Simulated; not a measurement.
# Angle-resolved view of the (100) face of CsCl-type RuSi (slab Ru6Si5), part 5 of 5

Aim: the bands that angle-resolved photoemission would see on the (100) face of CsCl-type RuSi (slab Ru6Si5), and the vacuum level.

DFT, PBEsol, plane-wave PAW, default files, scalar-relativistic.

So far, work function, upper face (eV): step 2 (relaxing the atoms) 4.52; step 3 (layer-resolved bands, DOS and potential) 4.49.

### Step 5. Other settings: hamiltonian.hubbard

This step: DFT, PBEsol, plane-wave PAW, default files, scalar-relativistic; changed: hamiltonian.hubbard = {"sites": [{"species": "Ru", "l": "d", "u_eff": 5.0}], "double_counting": "amf"}.

System of this step: Si5Ru6. The cell holds 11 atoms: 6 Ru and 5 Si. Cell: a = 2.916 Å, b = 2.916 Å, c = 27.581 Å, α = 90.0°, β = 90.0°, γ = 90.0°. It derives from SiRu. How the cell was made: not stoichiometric; both faces alike. Regions: L1, 1 atom (1 Ru); L2, 1 atom (1 Si); L3, 1 atom (1 Ru); mid, 1 atom (1 Si); rest, 7 atoms (3 Si and 4 Ru). Vacuum lies along c.

Some settings are changed to see whether the read-outs move.

Contents of input.yaml:

```yaml
crystal:
  lattice:
    - [2.91612407, 0.0, 0.0]
    - [0.0, 2.91612407, 0.0]
    - [0.0, 0.0, 27.58062035]
  atoms:
    - { symbol: Ru, position: [1.0, 1.0, 0.7577498466] }
    - { symbol: Si, position: [0.5, 0.5, 0.7134479593] }
    - { symbol: Ru, position: [1.0, 1.0, 0.6562301671] }
    - { symbol: Si, position: [0.5, 0.5, 0.605730909] }
    - { symbol: Ru, position: [1.0, 1.0, 0.552865455] }
    - { symbol: Si, position: [0.5, 0.5, 0.5] }
    - { symbol: Ru, position: [1.0, 1.0, 0.447134545] }
    - { symbol: Si, position: [0.5, 0.5, 0.394269091] }
    - { symbol: Ru, position: [1.0, 1.0, 0.3437698329] }
    - { symbol: Si, position: [0.5, 0.5, 0.2865520407] }
    - { symbol: Ru, position: [1.0, 1.0, 0.2422501534] }
kpoints:
  mp_grid: { grid: [12, 12, 1] }
scf:
  occupations: { method: fermi_dirac, width: 0.05 }
  n_extra_bands: 10
hamiltonian:
  xc: pbesol
  pseudopotentials: { kind: paw }
  hubbard: { sites: [{ species: Ru, l: d, u_eff: 5.0 }], double_counting: amf }
output:
  forces: true
  write_potential: true
  volumetric_format: []
  dos:
    projected: true
    de: 0.05
    e_range: [-30, 12]
    method: { smearing: { sigma: 0.15, scheme: gaussian } }
```

Launch:

```bash
$ dft run input.yaml --threads 4 --pin off --max-ram 14336MiB --backend cpu --events-out ev --progress --plain --runs-dir out
```

Numbers of over 12 decimals in the logs are rounded to 6 here.

The program printed:

```text
Ru: projections on atomic orbitals take those of the free atom [Ar 3d10] 4s2 4p6 4d7 5s1, of charge +0.00 (hamiltonian.pseudopotentials.projection_atoms); the dataset's partial waves leave at most 8.1e-6 of an orbital's norm unspanned inside its sphere
Si: projections on atomic orbitals take those of the free atom [Ne] 3s2 3p2, of charge +0.00 (hamiltonian.pseudopotentials.projection_atoms); the dataset's partial waves leave at most 6.1e-8 of an orbital's norm unspanned inside its sphere
[...]
Crystal: 11 atoms, lattice volume = 234.540 Å³
Basis set: ecut = 420 eV, 4545 PW (Γ), exchange–correlation on 40×40×384 points (8 copies of the dense FFT grid, shifted against one another)
Bands: 68, of which v1, the nominal top of the filled ones, is band 58 counted from 1 (57 counted from 0)
Symmetry: 16 space group operations
[...]
k-points: 28 of 144
[...]
SCF iter   1: F=—  HF=-38016.437429 eV  |F-HF|=—  |Δ(HF+E_count)|=         —  Δρ=8.80e-2  dr2=3.57e1  ethr=3.10e-3  ⟨swp⟩=11.5  Hψ=10409  notcnv=0  defer=5
[...]
SCF iter  14: F=-38011.597687 eV  HF=-38011.597687 eV  |F-HF|=7.89e-9  |Δ(HF+E_count)|=   2.27e-8  Δρ=4.90e-6  dr2=5.93e-8  ethr=8.62e-11  ⟨swp⟩=23.8  Hψ=17980  notcnv=0
SCF 1 converged in 14 iterations: F = -38011.597687 eV  dr2 = 5.93e-8
[...]
SCF converged after 14 iterations
Free energy (F): -38011.597687 eV
[...]
Internal energy: -38011.561640 eV  (E = F + TS)
E sigma→0 (E₀):  -38011.579663 eV
Entropy (-TS):   -0.036047 eV (-3.277 meV/atom)
Fermi energy:    9.882474 eV
[...]
DFT+U double counting: amf (around mean field; hamiltonian.hubbard.double_counting)
--- Forces (eV/Å), atoms counted from 1 ---
  atom   1  Ru     0.00000000    -0.00000000     0.12554732
  atom   2  Si    -0.00000000     0.00000000    -0.03788683
  atom   3  Ru    -0.00000000     0.00000000     0.00351610
  atom   4  Si    -0.00000000     0.00000000     0.43610246
  atom   5  Ru     0.00000000    -0.00000000    -0.58686695
  atom   6  Si    -0.00000000     0.00000000     0.00000000
  atom   7  Ru     0.00000000    -0.00000000     0.58686695
  atom   8  Si     0.00000000     0.00000000    -0.43610246
  atom   9  Ru    -0.00000000     0.00000000    -0.00351610
  atom  10  Si    -0.00000000     0.00000000     0.03788683
  atom  11  Ru     0.00000000    -0.00000000    -0.12554732
  max |Σ_I F_I| component: 1.11e-16 eV/Å
--- Band table (eV; the first three rows and the last of 28) ---
  k-point 0: bands = [... 54 lower, 9.1075, 9.3101, 9.3246, 9.7290, 9.7387, 10.0330, 10.0331, 11.2979, ... 6 higher]
  k-point 1: bands = [... 54 lower, 9.1025, 9.1408, 9.1730, 9.8721, 9.8722, 9.9330, 9.9370, 11.4041, ... 6 higher]
  k-point 2: bands = [... 54 lower, 8.7259, 9.0059, 9.1815, 9.4773, 9.4791, 10.3402, 10.3515, 11.5345, ... 6 higher]
  k-point 27: bands = [... 54 lower, 10.7115, 10.9406, 11.2224, 11.2755, 11.5061, 11.5070, 11.7448, 11.7680, ... 6 higher]
Occupation matrices written to <dir>
```

Elapsed: 16 s, on 4 threads of Arm Neoverse V1, shared host; peak memory 1.1 GiB.

This step gave:

```yaml
free_energy: -38011.5977 eV
energy_at_zero_smearing: -38011.5797 eV
smearing_term_ts: 0.03605 eV
fermi_energy: 9.882 eV
symmetry_operations: 16
share_of_occupied_states_in_no_projected_shell: 0.0142 of the occupied states in the window
dos_at_the_fermi_level: 4.177 states/eV/cell
work_function_upper_face: 3.807 eV
work_function_lower_face: 3.807 eV
```

Maxima picked by a test of local sharpness, so broad peaks and shoulders can be missing; peaks within 0.45 eV of a curve's cut are left out. Valence peaks, by row:

```
photon energy (eV)  binding energy (eV)  height (% of the maximum within 13 eV)  main shell  its share (%)
              21.2                  9.1                                   8.952       Ru 4d          93.55
              21.2                  4.2                                   33.63       Ru 4d          98.26
              21.2                    2                                     100       Ru 4d          99.52
              21.2                    1                                   73.81       Ru 4d          99.47
                60                 9.15                                   10.77       Ru 4d          66.84
                60                  4.2                                   32.82       Ru 4d          91.08
                60                    2                                     100       Ru 4d           97.7
                60                    1                                   78.33       Ru 4d          97.62
               400                  9.2                                   12.52       Ru 4d          65.52
               400                  4.2                                    34.8       Ru 4d          93.68
               400                    2                                     100       Ru 4d          97.97
               400                    1                                   73.72       Ru 4d          97.85
              1487                  9.2                                   14.49       Ru 4d          58.08
              1487                  4.2                                   34.62       Ru 4d          95.73
              1487                    2                                     100       Ru 4d           97.9
              5950                  9.3                                   26.02       Si 3s          60.07
              5950                 4.25                                   34.37       Ru 4d          91.74
              5950                    2                                     100       Ru 4d          92.84
              5950                    1                                   71.91       Ru 4d          93.41
```

Spectra as before, but with a recipe of its own (widths, and in some runs the light), which changes peak heights and what is resolved: Gaussian 0.3 eV, Lorentzian 0.05 eV plus 0.08 times the binding energy, unpolarised light, analyser at 54.7°, emission 0° from the normal, Fermi edge at 77 K; some photon energies differ too.

The two runs compared:

```
                               quantity  this run  base run  difference
         work function, upper face (eV)    3.8065    4.4915      -0.685
         work function, lower face (eV)    3.8065    4.4915      -0.685
DOS at the Fermi level (states/eV/cell)    4.1772    5.9509       -1.77
```

The two runs differ clearly in the work function, upper face: 3.81 eV against 4.49 eV.

The work function move by 0.69 eV at most against the base run.

### Step 6. Outcome

```json
{"work function": "4.49 eV", "Ru 4d centre of the filled part above −10 eV, from the plotted curve, layer 1": "-2.26 eV", "Ru 4d centre of the filled part above −10 eV, from the plotted curve, layer 3": "-3.18 eV", "Ru core shifts among the listed atoms, from the last listed one": "-0.79 to +0.00 eV", "Si core shifts among the listed atoms, from the last listed one": "-0.61 to +0.00 eV"}
```

**Reading.** The Fermi level of the (100) face of CsCl-type RuSi (slab Ru6Si5) lies 4.49 eV below the vacuum. Only the strongest levels a point were stored, too few to count surface states. Core shifts: Ru -0.79 to +0.00 eV; Si -0.61 to +0.00 eV. Among the sites run, the most bound Ru 3d level is that of Ru9 (layer 3), bonded to 8 Si; the least bound, 0.79 eV shallower, that of Ru1 (layer 1), bonded to 4 Si. Electronegativity alone would give the other order, so something outweighs it here, such as the screening of the hole. Among the sites run, the most bound Si 2p level is that of Si21 (middle), bonded to 8 Ru; the least bound, 0.61 eV shallower, that of Si5 (layer 2), bonded to 8 Ru. At 21.2 eV the valence spectrum has its highest listed peaks within 10.8 eV at 1.6 eV (Ru 4d), 2.4 eV (Ru 4d), 3.0 eV (Ru 4d), 4.2 eV (Ru 4d) and 4.8 eV (Ru 4d). At 1486.7 eV the valence spectrum has its highest listed peaks within 13 eV at 1.6 eV (Ru 4d), 2.4 eV (Ru 4d), 3.0 eV (Ru 4d), 4.2 eV (Ru 4d) and 4.8 eV (Ru 4d). The shell named is the one with most of the intensity, cross sections included, not always the one with most states there. In the main run, from 1486.7 eV towards hard X-rays the Si 3s share grows by 10 points, as its cross section falls more slowly with photon energy than those of the shells it gains on. The structure comes from a computed Materials Project entry, not from a measurement. Small or evenly spaced maxima in the DOS and spectra can be ripples of the k-mesh or the slab's few quantum-well levels.

[Logs are printed without paths, hosts, clocks, repeated set-up lines and the standing remarks that a program may print on its own settings, such as how far it seeks lower states.]

[Hosts, paths, dates, database ids (printed as entryN), source tags and the programs' standing remarks are cut or masked in the printed files.]

[Maps of the electrostatic potential energy from the program leave out the sawtooth potential of an applied field or a dipole correction, so their vacuum need not be flat; work functions include it.]
